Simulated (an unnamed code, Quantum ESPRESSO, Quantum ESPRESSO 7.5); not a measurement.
# Fe: work function by face

Which face of Fe holds its electrons most tightly, and does packing explain the order?

Main program and level: Quantum ESPRESSO 7.5; plane-wave DFT, PBE, GBRV ultrasoft pseudopotentials (geometry and cross-check by the unnamed code with PAW datasets; geometry under PBE).

Experimental background.

For Fe (clean single-crystal faces), “Anisotropic work function of elemental crystals” (2019, arxiv:1902.07811) quotes earlier work: work function of (110) (clean (110) face) 5.12 eV; work function of (100) (clean (100) face) 4.75 eV; work function of (111) (clean (111) face) 4.81 eV.

### Step 1. Starting point

The cell holds 7 atoms: 7 Fe. Its edges and angles: a = 2.485 Å, b = 2.485 Å, c = 28.176 Å, α = 90.0°, β = 90.0°, γ = 70.5°. It derives from Fe. Vacuum lies along c.

Coordinates:

```cif
data_structure
_symmetry_space_group_name_H-M 'P 1'
_symmetry_Int_Tables_number 1
_cell_length_a 2.4855
_cell_length_b 2.4855
_cell_length_c 28.1764
_cell_angle_alpha 90.000
_cell_angle_beta 90.000
_cell_angle_gamma 70.529
_cell_volume 164.11
loop_
_atom_site_label
_atom_site_type_symbol
_atom_site_fract_x
_atom_site_fract_y
_atom_site_fract_z
_atom_site_occupancy
Fe1 Fe 0.00000 0.00000 0.28393 1
Fe2 Fe 0.50000 0.50000 0.35595 1
Fe3 Fe 0.00000 0.00000 0.42798 1
Fe4 Fe 0.50000 0.50000 0.50000 1
Fe5 Fe 0.00000 0.00000 0.57202 1
Fe6 Fe 0.50000 0.50000 0.64405 1
Fe7 Fe 0.00000 0.00000 0.71607 1
```

### Step 2. Geometry from the unnamed code of (110)

The geometry comes first, from a plane-wave PAW code, so that the later runs on this slab share one structure.

input.yaml reads:

```yaml
crystal:
  lattice:
    - [2.029396462, -1.435, 0.0]
    - [2.029396462, 1.435, 0.0]
    - [0.0, 0.0, 28.176378772]
  atoms:
    - { symbol: Fe, position: [0.0, 0.0, 0.2839257686], spin: 2.5 }
    - { symbol: Fe, position: [0.5, 0.5, 0.3559505124], spin: 2.5 }
    - { symbol: Fe, position: [0.0, 0.0, 0.4279752562], spin: 2.5 }
    - { symbol: Fe, position: [0.5, 0.5, 0.5], spin: 2.5 }
    - { symbol: Fe, position: [0.0, 0.0, 0.5720247438], spin: 2.5 }
    - { symbol: Fe, position: [0.5, 0.5, 0.6440494876], spin: 2.5 }
    - { symbol: Fe, position: [0.0, 0.0, 0.7160742314], spin: 2.5 }
magnetization:
  spin_polarized: true
kpoints:
  mp_grid: { grid: [12, 12, 1] }
hamiltonian:
  xc: pbe
scf:
  occupations: { method: fermi_dirac, width: 0.1 }
  convergence: { dr2_threshold: 1.0e-08 }
efield:
  axis: 3
  dipole_correction: true
  ramp_position: 0.97
  ramp_width: 0.04
relax:
  f_tol: 0.01
  constraints: [{ sites: [2, 3, 4] }]
output:
  write_potential: true
  write_density: true
  volumetric_format: npy
```

Started as:

```
$ dft run input.yaml --threads 4 --pin off --max-ram 16384MiB --backend cpu --events-out ev --progress --plain --runs-dir out
```

Numbers of over 12 decimals in the logs are rounded to 6 here.

The program printed:

```text
Engine: dft, aarch64-unknown-linux-gnu
Pseudopotentials: kind: paw
Pseudopotential: Fe, paw, valence charge 16, recommended cutoff 420 eV (normal), Fe.paw
Functional definition: PBE
  parameter kappa = 0.804
  parameter beta = 0.066725
  exchange = pbe_x(kappa = kappa, mu = beta*pi^2/3)
  correlation = pbe_c(beta = beta)
Crystal: 7 atoms, lattice volume = 164.110 Å³
Basis set: ecut = 420 eV, 3193 PW (Γ), exchange–correlation on 36×36×384 points (8 copies of the dense FFT grid, shifted against one another)
Bands: 78, of which v1, the nominal top of the filled ones, is band 56 counted from 1 (55 counted from 0)
Symmetry: 4 space group operations
k-points: 43 of 144
Non-local potential: Fe, projectors of the file, l = 0: 3, l = 1: 2, l = 2: 3, l = 3: 1
PAW form: soft (Blöchl's): semilocal exchange-correlation on the pseudo side does not see the compensation charge
PAW one-centre angular grid: Fe, 590 points (default); XC on 64 Gauss nodes
Initial density: superposition of atomic densities (neutral atoms: chi_scale 0, normalization atom)
Starting moments: Σ|m| = 17.5 μB on 7 of 7 sites
Initial wavefunctions: pseudopotential atomic-orbital guess
Functional: x = pbe(κ = 0.804, μ = 0.219515), c = pbe(β = 0.066725)
SCF iter   1: F=—  HF=-31360.718258 eV  |F-HF|=—  |Δ(HF+E_count)|=         —  Δρ=5.25e-2 (↑2.41e-2 ↓5.25e-2)  dr2=1.82e1  dr2_m=7.25e-1  M=16.563 μB ∫|m|=16.779 μB  β_m=1.00  ethr=3.10e-3  p=-0.000 e·Å  D=-7.75e-6 V/Å  ΔV_dip=0.00 eV  dr2_dipole=3.18e-7  V_vac-E_F(+/−)=7.76/7.76 eV  ⟨swp⟩=8.9  Hψ=30948  notcnv=0  defer=132
Mixer restart at iter 1: flushing history
efield: sawtooth ramp at fractional position 0.9700 (set: `efield.ramp_position`, or a place that a band, a saddle search or an elastic batch's reference lends), width 0.0400; the density the first Hamiltonian is built on has a dipole p = -0.000 e·Å; the dipole correction subtracts the counter field D = -7.75e-6 V/Å, which shifts the + side's vacuum level by +0.00 eV against the − side's; the planar-averaged density in the ramp window peaks in size at 2.7e-5 e/Å³
preconditioner: auto → LDOS  [metal: Δε(μ)=0.002 eV  Ē_g=6.869 eV  σ=0.100 eV  W_gap=0.01  n_scr=22 (ndim 8)  ℏωp=21.7 eV  f_vac=0.449  D(μ)=8.15/eV (n_scr^D=78)]
spin=Collinear: LDOS preconditioning applied to the charge; magnetization (m = ρ↑ − ρ↓) channel mixes plain (no charge-response kernel on spin).
SCF iter   2: F=—  HF=-31358.186550 eV  |F-HF|=—  |Δ(HF+E_count)|=    2.53e0  Δρ=1.47e-2 (↑1.47e-2 ↓1.06e-2)  dr2=1.89e0  dr2_m=1.37e-1  M=16.570 μB ∫|m|=17.165 μB  β_m=0.33  ethr=3.10e-3  p=-0.000 e·Å  D=-3.43e-5 V/Å  ΔV_dip=0.00 eV  dr2_dipole=5.73e-6  V_vac-E_F(+/−)=6.49/6.49 eV  ⟨swp⟩=3.2  Hψ=13299  notcnv=0  defer=385
density mixer auto → msr1: a metal under ldos (density of states about μ 2.91 of a free-electron gas's, 22 screened modes)
SCF iter   3: F=—  HF=-31359.848737 eV  |F-HF|=—  |Δ(HF+E_count)|=    1.66e0  Δρ=7.28e-3 (↑7.28e-3 ↓5.18e-3)  dr2=2.26e-1  dr2_m=3.31e-2  M=16.462 μB ∫|m|=17.175 μB  β_m=0.45  ethr=1.69e-3  p=-0.000 e·Å  D=-1.21e-5 V/Å  ΔV_dip=0.00 eV  dr2_dipole=1.85e-6  V_vac-E_F(+/−)=5.77/5.77 eV  ⟨swp⟩=2.8  Hψ=9674  notcnv=0  defer=400
SCF iter   4: F=—  HF=-31361.275723 eV  |F-HF|=—  |Δ(HF+E_count)|=         —  Δρ=8.39e-3 (↑8.39e-3 ↓4.85e-3)  dr2=7.04e-2  dr2_m=5.71e-2  M=16.654 μB ∫|m|=17.456 μB  β_m=0.45  ethr=2.02e-4  p=0.000 e·Å  D=1.41e-5 V/Å  ΔV_dip=-0.00 eV  dr2_dipole=2.55e-8  V_vac-E_F(+/−)=5.09/5.09 eV  ⟨swp⟩=3.4  Hψ=14747  notcnv=0  defer=424
SCF iter   5: F=—  HF=-31361.551298 eV  |F-HF|=—  |Δ(HF+E_count)|=   2.76e-1  Δρ=5.21e-3 (↑5.21e-3 ↓3.05e-3)  dr2=2.69e-2  dr2_m=2.27e-2  M=16.689 μB ∫|m|=17.495 μB  β_m=0.72  ethr=6.29e-5  p=0.000 e·Å  D=9.71e-6 V/Å  ΔV_dip=-0.00 eV  dr2_dipole=7.97e-8  V_vac-E_F(+/−)=4.95/4.95 eV  ⟨swp⟩=2.3  Hψ=11089  notcnv=0  defer=420
SCF iter   6: F=—  HF=-31361.659693 eV  |F-HF|=—  |Δ(HF+E_count)|=   1.08e-1  Δρ=1.42e-3 (↑1.42e-3 ↓7.92e-4)  dr2=8.30e-3  dr2_m=1.09e-3  M=16.767 μB ∫|m|=17.581 μB  β_m=0.72  ethr=2.40e-5  p=-0.000 e·Å  D=-7.99e-6 V/Å  ΔV_dip=0.00 eV  dr2_dipole=1.75e-7  V_vac-E_F(+/−)=4.80/4.80 eV  ⟨swp⟩=2.9  Hψ=14273  notcnv=0  defer=409
SCF iter   7: F=—  HF=-31361.659068 eV  |F-HF|=—  |Δ(HF+E_count)|=   6.26e-4  Δρ=9.72e-4 (↑9.72e-4 ↓4.10e-4)  dr2=3.36e-3  dr2_m=1.98e-4  M=16.754 μB ∫|m|=17.577 μB  β_m=0.60  ethr=7.41e-6  p=-0.000 e·Å  D=-1.82e-6 V/Å  ΔV_dip=0.00 eV  dr2_dipole=1.35e-7  V_vac-E_F(+/−)=4.76/4.76 eV  ⟨swp⟩=2.4  Hψ=11767  notcnv=0  defer=410
SCF iter   8: F=—  HF=-31361.658630 eV  |F-HF|=—  |Δ(HF+E_count)|=   4.38e-4  Δρ=3.09e-4 (↑3.09e-4 ↓1.56e-4)  dr2=1.49e-4  dr2_m=4.03e-5  M=16.751 μB ∫|m|=17.577 μB  β_m=0.57  ethr=3.00e-6  p=-0.000 e·Å  D=-3.46e-6 V/Å  ΔV_dip=0.00 eV  dr2_dipole=6.43e-9  V_vac-E_F(+/−)=4.74/4.74 eV  ⟨swp⟩=2.3  Hψ=10543  notcnv=0  defer=410
SCF iter   9: F=—  HF=-31361.658910 eV  |F-HF|=—  |Δ(HF+E_count)|=   2.79e-4  Δρ=1.28e-4 (↑1.28e-4 ↓6.79e-5)  dr2=2.60e-5  dr2_m=9.03e-6  M=16.752 μB ∫|m|=17.578 μB  β_m=0.56  ethr=1.33e-7  p=-0.000 e·Å  D=-3.03e-6 V/Å  ΔV_dip=0.00 eV  dr2_dipole=7.26e-10  V_vac-E_F(+/−)=4.75/4.75 eV  ⟨swp⟩=3.1  Hψ=12714  notcnv=0  defer=410
SCF iter  10: F=—  HF=-31361.658918 eV  |F-HF|=—  |Δ(HF+E_count)|=   7.94e-6  Δρ=5.23e-5 (↑5.23e-5 ↓4.20e-5)  dr2=6.11e-6  dr2_m=1.61e-6  M=16.752 μB ∫|m|=17.578 μB  β_m=0.71  ethr=2.32e-8  p=-0.000 e·Å  D=-3.14e-6 V/Å  ΔV_dip=0.00 eV  dr2_dipole=2.16e-9  V_vac-E_F(+/−)=4.74/4.74 eV  ⟨swp⟩=2.2  Hψ=9195  notcnv=0  defer=410
SCF iter  11: F=—  HF=-31361.658929 eV  |F-HF|=—  |Δ(HF+E_count)|=   1.18e-5  Δρ=3.01e-5 (↑3.01e-5 ↓1.66e-5)  dr2=1.71e-6  dr2_m=5.29e-7  M=16.754 μB ∫|m|=17.579 μB  β_m=0.66  ethr=5.45e-9  p=-0.000 e·Å  D=-2.78e-6 V/Å  ΔV_dip=0.00 eV  dr2_dipole=2.09e-9  V_vac-E_F(+/−)=4.74/4.74 eV  ⟨swp⟩=2.3  Hψ=11427  notcnv=0  defer=410
SCF iter  12: F=—  HF=-31361.658930 eV  |F-HF|=—  |Δ(HF+E_count)|=   1.66e-7  Δρ=8.79e-6 (↑8.79e-6 ↓8.38e-6)  dr2=2.82e-7  dr2_m=3.11e-8  M=16.754 μB ∫|m|=17.579 μB  β_m=0.76  ethr=1.52e-9  p=-0.000 e·Å  D=-2.98e-6 V/Å  ΔV_dip=0.00 eV  dr2_dipole=1.36e-11  V_vac-E_F(+/−)=4.74/4.74 eV  ⟨swp⟩=2.8  Hψ=11772  notcnv=0  defer=410
SCF iter  13: F=—  HF=-31361.658930 eV  |F-HF|=—  |Δ(HF+E_count)|=   4.07e-7  Δρ=1.31e-5 (↑1.31e-5 ↓3.58e-6)  dr2=2.85e-7  dr2_m=4.95e-8  M=16.754 μB ∫|m|=17.579 μB  β_m=0.59  ethr=2.52e-10  p=-0.000 e·Å  D=-2.83e-6 V/Å  ΔV_dip=0.00 eV  dr2_dipole=4.34e-10  V_vac-E_F(+/−)=4.74/4.74 eV  ⟨swp⟩=2.6  Hψ=12829  notcnv=0  defer=410
[...]
SCF iter   4: F=—  HF=-31361.682029 eV  |F-HF|=—  |Δ(HF+E_count)|=   1.41e-3  Δρ=6.71e-4 (↑6.71e-4 ↓4.36e-4)  dr2=2.02e-3  dr2_m=2.67e-4  M=16.535 μB ∫|m|=17.324 μB  β_m=0.50  ethr=4.37e-6  p=0.000 e·Å  D=5.45e-6 V/Å  ΔV_dip=-0.00 eV  dr2_dipole=1.17e-8  V_vac-E_F(+/−)=4.69/4.69 eV  ⟨swp⟩=2.0  Hψ=8591  notcnv=0  defer=418
SCF iter   5: F=—  HF=-31361.681909 eV  |F-HF|=—  |Δ(HF+E_count)|=   1.20e-4  Δρ=2.61e-4 (↑2.61e-4 ↓1.77e-4)  dr2=2.62e-4  dr2_m=5.09e-5  M=16.528 μB ∫|m|=17.317 μB  β_m=0.57  ethr=1.80e-6  p=0.000 e·Å  D=4.47e-6 V/Å  ΔV_dip=-0.00 eV  dr2_dipole=7.44e-9  V_vac-E_F(+/−)=4.70/4.70 eV  ⟨swp⟩=2.0  Hψ=8861  notcnv=0  defer=417
SCF iter   6: F=—  HF=-31361.681910 eV  |F-HF|=—  |Δ(HF+E_count)|=   4.30e-7  Δρ=1.38e-4 (↑1.38e-4 ↓8.85e-5)  dr2=4.50e-5  dr2_m=6.72e-6  M=16.533 μB ∫|m|=17.321 μB  β_m=0.51  ethr=2.34e-7  p=0.000 e·Å  D=3.52e-6 V/Å  ΔV_dip=-0.00 eV  dr2_dipole=8.41e-10  V_vac-E_F(+/−)=4.71/4.71 eV  ⟨swp⟩=2.6  Hψ=9537  notcnv=0  defer=417
SCF iter   7: F=—  HF=-31361.681903 eV  |F-HF|=—  |Δ(HF+E_count)|=   6.37e-6  Δρ=3.93e-5 (↑3.93e-5 ↓2.43e-5)  dr2=4.67e-6  dr2_m=8.02e-7  M=16.530 μB ∫|m|=17.318 μB  β_m=0.47  ethr=4.01e-8  p=0.000 e·Å  D=3.16e-6 V/Å  ΔV_dip=-0.00 eV  dr2_dipole=1.32e-10  V_vac-E_F(+/−)=4.72/4.72 eV  ⟨swp⟩=2.6  Hψ=10581  notcnv=0  defer=417
SCF iter   8: F=—  HF=-31361.681904 eV  |F-HF|=—  |Δ(HF+E_count)|=   3.48e-7  Δρ=1.48e-5 (↑1.48e-5 ↓1.19e-5)  dr2=6.48e-7  dr2_m=1.94e-7  M=16.530 μB ∫|m|=17.318 μB  β_m=0.69  ethr=4.17e-9  p=0.000 e·Å  D=2.98e-6 V/Å  ΔV_dip=-0.00 eV  dr2_dipole=2.34e-11  V_vac-E_F(+/−)=4.72/4.72 eV  ⟨swp⟩=2.7  Hψ=9984  notcnv=0  defer=417
SCF iter   9: F=—  HF=-31361.681904 eV  |F-HF|=—  |Δ(HF+E_count)|=   8.18e-7  Δρ=7.61e-6 (↑7.61e-6 ↓4.88e-6)  dr2=8.08e-7  dr2_m=2.48e-8  M=16.529 μB ∫|m|=17.317 μB  β_m=0.69  ethr=5.79e-10  p=0.000 e·Å  D=2.88e-6 V/Å  ΔV_dip=-0.00 eV  dr2_dipole=2.29e-12  V_vac-E_F(+/−)=4.72/4.72 eV  ⟨swp⟩=2.2  Hψ=9573  notcnv=0  defer=417
SCF iter  10: F=—  HF=-31361.681904 eV  |F-HF|=—  |Δ(HF+E_count)|=   3.83e-8  Δρ=2.60e-6 (↑2.60e-6 ↓1.77e-6)  dr2=4.21e-8  dr2_m=3.21e-9  M=16.529 μB ∫|m|=17.317 μB  β_m=0.74  ethr=5.79e-10  p=0.000 e·Å  D=2.88e-6 V/Å  ΔV_dip=-0.00 eV  dr2_dipole=4.29e-13  V_vac-E_F(+/−)=4.72/4.72 eV  ⟨swp⟩=1.4  Hψ=6952  notcnv=0  defer=417
SCF iter  11: F=—  HF=-31361.681904 eV  |F-HF|=—  |Δ(HF+E_count)|=   1.68e-8  Δρ=2.50e-6 (↑2.50e-6 ↓1.09e-6)  dr2=1.58e-8  dr2_m=1.23e-9  M=16.529 μB ∫|m|=17.317 μB  β_m=0.62  ethr=3.76e-11  p=0.000 e·Å  D=2.86e-6 V/Å  ΔV_dip=-0.00 eV  dr2_dipole=7.51e-14  V_vac-E_F(+/−)=4.72/4.72 eV  ⟨swp⟩=2.9  Hψ=12100  notcnv=0  defer=417
SCF iter  12: F=—  HF=-31361.681904 eV  |F-HF|=—  |Δ(HF+E_count)|=   1.70e-9  Δρ=1.07e-6 (↑1.07e-6 ↓4.40e-7)  dr2=2.21e-9  dr2_m=6.43e-10  M=16.529 μB ∫|m|=17.317 μB  β_m=0.65  ethr=1.41e-11  p=0.000 e·Å  D=2.86e-6 V/Å  ΔV_dip=-0.00 eV  dr2_dipole=1.29e-14  V_vac-E_F(+/−)=4.72/4.72 eV  ⟨swp⟩=2.3  Hψ=10441  notcnv=0  defer=417
SCF iter  13: F=-31361.681904 eV  HF=-31361.681904 eV  |F-HF|=9.86e-10  |Δ(HF+E_count)|=   2.60e-9  Δρ=4.37e-7 (↑4.22e-7 ↓4.37e-7)  dr2=1.22e-9  dr2_m=2.18e-11  M=16.529 μB ∫|m|=17.317 μB  ethr=1.97e-12  p=0.000 e·Å  D=2.87e-6 V/Å  ΔV_dip=-0.00 eV  dr2_dipole=6.53e-12  V_vac-E_F(+/−)=4.72/4.72 eV  ⟨swp⟩=6.2  Hψ=38066  notcnv=0
SCF 3 converged in 13 iterations: F = -31361.681904 eV  dr2 = 1.22e-9
  greatest PAW one-centre occupation: 1.002 electrons in one spin orbital (limit 2), on the Fe atom at site 6 (counted from 0), in its partial waves of l = 1
relax step   3: F+E_penalty+E_count = -31361.68190448 eV  Δ(F+E_penalty+E_count) = -6.787e-3 eV  max|allowed force component| = 2.896e-3 eV/Å  Δτ_max = 0.0525 Å  (13 SCF iters, accepted)
NSCF: frozen V_eff on 43 k-points
the band table was solved once a step of the walk had ended and its energy, with any forces and stress, was formed, with the checks that follow a solve (33875 applications of the Hamiltonian). They found nothing against the state; the energy, forces and stress were not computed again (output.eigenvalues in the input reference)
WARN: The output density's exchange-correlation potential varies sharply where the density is thin. Do not read a vacuum level from v_tot or v_xc, or from such a field of the output density. On a cell that repeats whose density bears no net charge and no dipole along the vacuum's axis use v_es (v_loc + v_h of the components); under efield.dipole_correction with no amplitude use v_es + v_field, which holds any externa [...]
SCF converged after 13 iterations
Magnetization: 16.5290 μB (64.2645 up, 47.7355 down)
Absolute magnetization: 17.3175 μB (∫|ρ↑−ρ↓|, with the PAW one-centre terms)
Spin contamination: 0.3017 ħ² per cell (⟨S²⟩ above its minimum at these occupations)
Per-site moments (μB) at R_I (Å): [(2.594706, 1.005334), (2.320768, 1.005334), (2.276114, 1.012506), (2.294533, 1.025266), (2.276112, 1.012505), (2.320765, 1.005334), (2.594705, 1.005334)]
Free energy (F): -31361.681904 eV
Harris-Foulkes:  -31361.681904 eV  (|F-HF|=9.86e-10)
Internal energy: -31361.436085 eV  (E = F + TS)
E sigma→0 (E₀):  -31361.558995 eV
Entropy (-TS):   -0.245819 eV (-35.117 meV/atom)
Fermi energy:    6.668988 eV
Dipole field:    D = 0.000007 V/Å  (p = 0.000006 e·Å, saw-weighted, corrected)
Work function:   Φ+ = 4.7232 eV   Φ− = 4.7234 eV
Levels:          The Fermi level and band energies are counted from a zero that moves with the ramp; work functions are not
--- Per-component energies (eV) ---
  E_band       = -2801.119423
  E_kinetic    = 2444.848297
  E_local      = -249069.704733  (includes V_loc(G=0)·N_el)
  E_nonlocal   = 1539.744943
  E_hartree    = 122720.956348
  E_xc         = -819.956834
  E_vxc        = -1055.424486  (∫ρ·V_xc dr)
  E_paw        = -9570.454614  (= ΣΔE_a)
  E_vpaw       = -2102.509380  (= ΣTr[D̂ρ^β])
  E_aug_tail   = 0.005419  (compensation charges beyond the density's cutoff)
  E_efield     = 0.000000  (sawtooth field / dipole correction)
  E_vefield    = -0.000210  (∫n·V_field dr)
  E_ewald      = 101393.125088
  E_smearing   = -0.245819  (= −TS)
  E_closure    = 0.000000  (closes the sum)
  Σ components = -31361.681904   (vs F -31361.681904, Δ=0.00e0)
--- Forces (eV/Å), atoms counted from 1 ---
  atom   1  Fe     0.00000000     0.00000000    -0.00257459
  atom   2  Fe     0.00000000     0.00000000     0.00289648
  atom   3  Fe     0.00000000     0.00000000     0.27054201
  atom   4  Fe     0.00000000     0.00000000     0.00000026
  atom   5  Fe     0.00000000     0.00000000    -0.27055164
  atom   6  Fe     0.00000000     0.00000000    -0.00289270
  atom   7  Fe     0.00000000     0.00000000     0.00257980
  max |Σ_I F_I| component: 3.72e-7 eV/Å
--- Band table (eV; the first three rows and the last of 86) ---
  k-point 0 ↑: bands = [... 52 lower, 5.4073, 5.4471, 5.4978, 5.5243, 5.5244, 5.5285, 5.5507, 5.5766, ... 18 higher]
  k-point 1 ↑: bands = [... 52 lower, 5.3249, 5.3557, 5.4026, 5.4090, 5.4274, 5.5190, 5.5336, 5.5850, ... 18 higher]
  k-point 2 ↑: bands = [... 52 lower, 5.2723, 5.3048, 5.3700, 5.3716, 5.4201, 5.4943, 5.5076, 5.5855, ... 18 higher]
  k-point 42 ↓: bands = [... 52 lower, 8.2415, 8.4363, 8.5454, 8.8823, 8.8931, 8.9954, 9.0387, 9.1139, ... 18 higher]
--- Relaxed structure (3 steps of the walk, 3 accepted, 0 SCFs on fresh bases) ---
  F+E_penalty+E_count = -31361.68190448 eV   max|allowed force component| = 2.896e-3 eV/Å
  atoms:
    - { symbol: Fe, position: [0.0, 0.0, 0.287385] }
    - { symbol: Fe, position: [0.5, 0.5, 0.357299] }
    - { symbol: Fe, position: [0.0, 0.0, 0.427975] }
    - { symbol: Fe, position: [0.5, 0.5, 0.500000] }
    - { symbol: Fe, position: [0.0, 0.0, 0.572025] }
    - { symbol: Fe, position: [0.5, 0.5, 0.642701] }
    - { symbol: Fe, position: [0.0, 0.0, 0.712614] }
```

Wall time 2.1 min (4 threads of Arm Neoverse V2, shared host); peak memory 1.1 GiB.

Relaxation path:

| step | energy less that of the first step (eV) | largest force component (eV/Å) |
| --- | --- | --- |
| 1 | 0.0000 | 0.2631 |
| 2 | -0.0162 | 0.1485 |
| 3 | -0.0230 | 0.0029 |

Forces are held to the 4 operations that the run works with; a distortion that breaks them can't arise in this run.

The atoms that moved most (Å):

```
atom     dx     dy      dz  length
 Fe7  0.000  0.000  -0.097   0.097
 Fe1  0.000  0.000   0.097   0.097
 Fe6  0.000  0.000  -0.038   0.038
 Fe2  0.000  0.000   0.038   0.038
```

The relaxation lowers the energy by 3 meV an atom. Held were the atoms numbered 3, 4 and 5; the forces quoted are those on the free ones.

Read from the output:

* free energy: -31361.6819 eV
* energy at zero smearing: -31361.5590 eV
* smearing term TS: 0.2458 eV
* Fermi energy: 6.669 eV
* magnetization: 16.53 μB
* absolute magnetization: 17.32 μB
* site moments: 2.595, 2.321, 2.276, 2.295, 2.276, 2.321, 2.595 μB
* symmetry operations: 4
* work function of the upper face: 4.723 eV
* work function of the lower face: 4.723 eV
* dipole along the normal: 6.04e-6 e·Å

(Part 1 of 7 ends here.)

[Logs are printed without paths, hosts, clocks, repeated set-up lines and the standing remarks that a program may print on its own settings, such as how far it seeks lower states.]

[Hosts, paths, dates, database ids (printed as entryN), source tags and the programs' standing remarks are cut or masked in the printed files.]

[Maps of the electrostatic potential energy from the unnamed code leave out the sawtooth potential of an applied field or a dipole correction, so their vacuum need not be flat; planar profiles and work functions include it.]
